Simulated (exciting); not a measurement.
## N K-edge absorption of PNF2, all-electron BSE

Aim: the N K absorption edge of PNF2 with the electron–hole interaction treated explicitly, and what each term of the kernel does.

Calculated with exciting sodium; X-ray absorption, core-level Bethe-Salpeter equation, exchange and statically screened direct term, Tamm-Dancoff, all-electron LAPW+lo LDA.

**1. The starting structure**

Symmetry: Cmc2_1, No. 36, orthorhombic system. Conventional cell: a = 8.690 Å, b = 5.380 Å, c = 4.860 Å, α = 90.00°, β = 90.00°, γ = 90.00°. P has 2 F at 1.46 Å and 2 N at 1.46 to 1.52 Å nearest. Nearest to F lie 1 P at 1.46 Å. Nearest to N lie 2 P at 1.46 to 1.52 Å. Farther neighbours and most contacts between anions are not listed.

Structure file:

```
P F N
1.0
     4.34500   -2.69000    0.00000
     4.34500    2.69000    0.00000
     0.00000    0.00000    4.86000
P F N
2 4 2
Direct
  0.87100 0.12900 0.50000
  0.12900 0.87100 0.00000
  0.82600 0.42400 0.43200
  0.17400 0.57600 0.93200
  0.57600 0.17400 0.43200
  0.42400 0.82600 0.93200
  0.08500 0.91500 0.29700
  0.91500 0.08500 0.79700
```

Differences between curves are given as r.m.s. difference over r.m.s. height.

**2. The self-consistent potential**

The species files are the program's own, with muffin-tin radii set in the input.

File input.xml:

```
<input>
  <title>PNF2</title>
  <structure speciespath="." autormt="false" epslat="1.0e-5">
    <crystal>
      <basevect>8.2108600100 -5.0833632743 0.0000000000</basevect>
      <basevect>8.2108600100 5.0833632743 0.0000000000</basevect>
      <basevect>0.0000000000 0.0000000000 9.1840689640</basevect>
    </crystal>
    <species speciesfile="P.xml" rmt="1.549">
      <atom coord="0.8710000000 0.1290000000 0.5000000000"/>
      <atom coord="0.1290000000 0.8710000000 0.0000000000"/>
    </species>
    <species speciesfile="F.xml" rmt="1.123">
      <atom coord="0.8260000000 0.4240000000 0.4320000000"/>
      <atom coord="0.1740000000 0.5760000000 0.9320000000"/>
      <atom coord="0.5760000000 0.1740000000 0.4320000000"/>
      <atom coord="0.4240000000 0.8260000000 0.9320000000"/>
    </species>
    <species speciesfile="N.xml" rmt="1.132">
      <atom coord="0.0850000000 0.9150000000 0.2970000000"/>
      <atom coord="0.9150000000 0.0850000000 0.7970000000"/>
    </species>
  </structure>
  <groundstate do="fromscratch" xctype="LDA_PW" ngridk="3 3 3" rgkmax="6.5" gmaxvr="15" nempty="8" swidth="0.001" maxscl="100" epsengy="1e-5"/>
</input>
```

The run is started by

```
$ OMP_NUM_THREADS=1 mpirun -n 4 exciting
```

Output:

```text
EXCITING SODIUM started
********************************************************************************
* Ground-state run starting from atomic densities                              *
********************************************************************************
+ Starting initialization                                                      +
 Lattice vectors (cartesian) :
      8.2108600100     -5.0833632743      0.0000000000
      8.2108600100      5.0833632743      0.0000000000
      0.0000000000      0.0000000000      9.1840689640
 Reciprocal lattice vectors (cartesian) :
      0.3826143242     -0.6180145868      0.0000000000
      0.3826143242      0.6180145868     -0.0000000000
     -0.0000000000      0.0000000000      0.6841396043
 Unit cell volume                           :     766.6637455965
 Brillouin zone volume                      :       0.3235449894
 Species :    1 (P)
     parameters loaded from                 :    P.xml
     name                                   :    phosphorus
     nuclear charge                         :     -15.00000000
     electronic charge                      :      15.00000000
     atomic mass                            :   56461.71408000
     muffin-tin radius                      :       1.54900000
     # of radial points in muffin-tin       :     300
     atomic positions (lattice) :
       1 :   0.00000000  0.00000000  0.00000000
       2 :   0.25800000  0.74200000  0.50000000
 Species :    2 (F)
     parameters loaded from                 :    F.xml
     name                                   :    fluorine
     nuclear charge                         :      -9.00000000
     electronic charge                      :       9.00000000
     atomic mass                            :   34631.97043000
     muffin-tin radius                      :       1.12300000
     # of radial points in muffin-tin       :     250
     atomic positions (lattice) :
       1 :   0.95500000  0.29500000  0.93200000
       2 :   0.30300000  0.44700000  0.43200000
       3 :   0.70500000  0.04500000  0.93200000
       4 :   0.55300000  0.69700000  0.43200000
 Species :    3 (N)
     parameters loaded from                 :    N.xml
     name                                   :    nitrogen
     nuclear charge                         :      -7.00000000
     electronic charge                      :       7.00000000
     atomic mass                            :   25532.72506000
     muffin-tin radius                      :       1.13200000
     # of radial points in muffin-tin       :     250
     atomic positions (lattice) :
       1 :   0.21400000  0.78600000  0.79700000
       2 :   0.04400000  0.95600000  0.29700000
 Total number of atoms per unit cell        :       8
 Spin treatment                             :    spin-unpolarised
 Number of Bravais lattice symmetries       :       8
 Number of crystal symmetries               :       4
 k-point grid                               :       3    3    3
 Total number of k-points                   :      12
 k-point set is reduced with crystal symmetries
 R^MT_min * |G+k|_max (rgkmax)              :       6.50000000
 Species with R^MT_min                      :       2 (F)
 Maximum |G+k| for APW functions            :       5.78806768
 Maximum |G| for potential and density      :      15.00000000
 G-vector grid sizes                        :      48    48    45
 Total number of G-vectors                  :   43677
 Maximum angular momentum used for
     APW functions                          :       8
     computing H and O matrix elements      :       8
     potential and density                  :       8
     inner part of muffin-tin               :       2
 Total nuclear charge                       :     -80.00000000
 Total electronic charge                    :      80.00000000
 Total core charge                          :      32.00000000
 Total valence charge                       :      48.00000000
 Number of empty states                     :       8
 Total number of valence states             :      33
 Maximum Hamiltonian size                   :    2569
 Maximum number of plane-waves              :    2533
 Total number of local-orbitals             :      36
 Exchange-correlation type                  :       3
     Perdew-Wang, Phys. Rev. B 45, 13244 (1992)
 Smearing scheme                            :    Gaussian
 Smearing width                             :       0.00100000
 Using multisecant Broyden potential mixing
+ Ending initialization                                                        +
********************************************************************************
* Groundstate module started                                                   *
********************************************************************************
 Output level for this task is set to normal
+ Self-consistent loop started                                                 +
 Density and potential initialised from atomic data
+ SCF iteration number :    1                                                  +
 Total energy                               :     -1198.75858894
 _______________________________________________________________
 Fermi energy                               :         0.04468735
 Kinetic energy                             :      1185.41817992
 Coulomb energy                             :     -2286.05976951
 Exchange energy                            :       -92.15201720
 Correlation energy                         :        -5.96498215
 DOS at Fermi energy (states/Ha/cell)       :         0.00000000
 Electron charges :
     core                                   :        32.00000000
     core leakage                           :         0.03087748
     valence                                :        48.00000000
     interstitial                           :        20.01747755
     charge in muffin-tin spheres :
                  atom     1     P          :        11.53666881
                  atom     2     P          :        11.53666881
                  atom     3     F          :         6.72406774
                  atom     4     F          :         6.72406774
                  atom     5     F          :         6.72406774
                  atom     6     F          :         6.72406774
                  atom     7     N          :         5.00645693
                  atom     8     N          :         5.00645693
     total charge in muffin-tins            :        59.98252245
     total charge                           :        80.00000000
 Estimated fundamental gap                  :         0.33250760
        valence-band maximum at    4      0.6667  0.3333  0.0000
     conduction-band minimum at    1      0.0000  0.0000  0.0000
[... further iterations ...]
| Convergence targets achieved. Performing final SCF iteration                 +
 Total energy                               :     -1188.36053584
 _______________________________________________________________
 Fermi energy                               :         0.12234005
 Kinetic energy                             :      1190.15868999
 Coulomb energy                             :     -2281.40241316
 Exchange energy                            :       -91.19374215
 Correlation energy                         :        -5.92307052
 DOS at Fermi energy (states/Ha/cell)       :         0.00000000
 Electron charges :
     core                                   :        32.00000000
     core leakage                           :         0.02966585
     valence                                :        48.00000000
     interstitial                           :        21.25090168
     charge in muffin-tin spheres :
                  atom     1     P          :        11.73510112
                  atom     2     P          :        11.73510112
                  atom     3     F          :         6.57616373
                  atom     4     F          :         6.57616373
                  atom     5     F          :         6.57616373
                  atom     6     F          :         6.57616373
                  atom     7     N          :         4.48712059
                  atom     8     N          :         4.48712059
     total charge in muffin-tins            :        58.74909832
     total charge                           :        80.00000000
 Estimated fundamental gap                  :         0.22040124
        valence-band maximum at    3      0.3333  0.3333  0.0000
     conduction-band minimum at    1      0.0000  0.0000  0.0000
+ Self-consistent loop stopped                                                 +
 STATE.OUT is written
********************************************************************************
* Groundstate module stopped                                                   *
********************************************************************************
 Total time spent (seconds)                 :       854.63
| EXCITING SODIUM stopped                                                      =
```

The job ended after 14 min (4 MPI ranks of Intel Xeon at 2.70GHz, shared host).

The mesh shows a gap of 6.00 eV. Core levels (Dirac, from the valence top):

| atom | level | energy (eV) |
| --- | --- | --- |
| P | 1s1/2 | -2070.4 |
| P | 2s1/2 | -167.5 |
| P | 2p1/2 | -119.5 |
| P | 2p3/2 | -118.6 |
| F | 1s1/2 | -650.5 |
| N | 1s1/2 | -369.8 |

**3. A richer basis for the empty states**

Each species file gets more local orbitals, built from u and its energy derivative at 0.15 Ha and u at 0.9 Ha.

input.xml is that of step 2.

File SPECIES.xml, added lines:

```
<lo l="L">  <!-- L = 0, 1, 2 -->
  <wf matchingOrder="0" trialEnergy="0.1500" searchE="false"/>
  <wf matchingOrder="1" trialEnergy="0.1500" searchE="false"/>
  <wf matchingOrder="0" trialEnergy="0.9000" searchE="false"/>
</lo>
```

The run is started by

```
$ OMP_NUM_THREADS=1 mpirun -n 4 exciting
```

Output:

```text
EXCITING SODIUM started
********************************************************************************
* Ground-state run starting from atomic densities                              *
********************************************************************************
+ Starting initialization                                                      +
[... lattice and species ...]
 Spin treatment                             :    spin-unpolarised
 Number of Bravais lattice symmetries       :       8
[...]
valence-band maximum at    3      0.3333  0.3333  0.0000
     conduction-band minimum at    1      0.0000  0.0000  0.0000
+ Self-consistent loop stopped                                                 +
 STATE.OUT is written
********************************************************************************
* Groundstate module stopped                                                   *
********************************************************************************
 Total time spent (seconds)                 :       879.61
| EXCITING SODIUM stopped                                                      =
[key lines of the parts left out:]
Total energy                               :     -1188.36188835
Fermi energy                               :         0.12245886
```

It took 15 min on 4 MPI ranks.

Against the first ground state the total energy moves by -5 meV an atom and the gap by 0.00 eV.

(Part 1 of 3 ends here.)

[Banner, clock and machine lines of the logs are left out without a mark of their own.]

[Logs are printed without paths, hosts, clocks, repeated set-up lines and the standing remarks that a program may print on its own settings, such as how far it seeks lower states.]

[Hosts, paths, dates, database ids (printed as entryN), source tags and the programs' standing remarks are cut or masked in the printed files.]
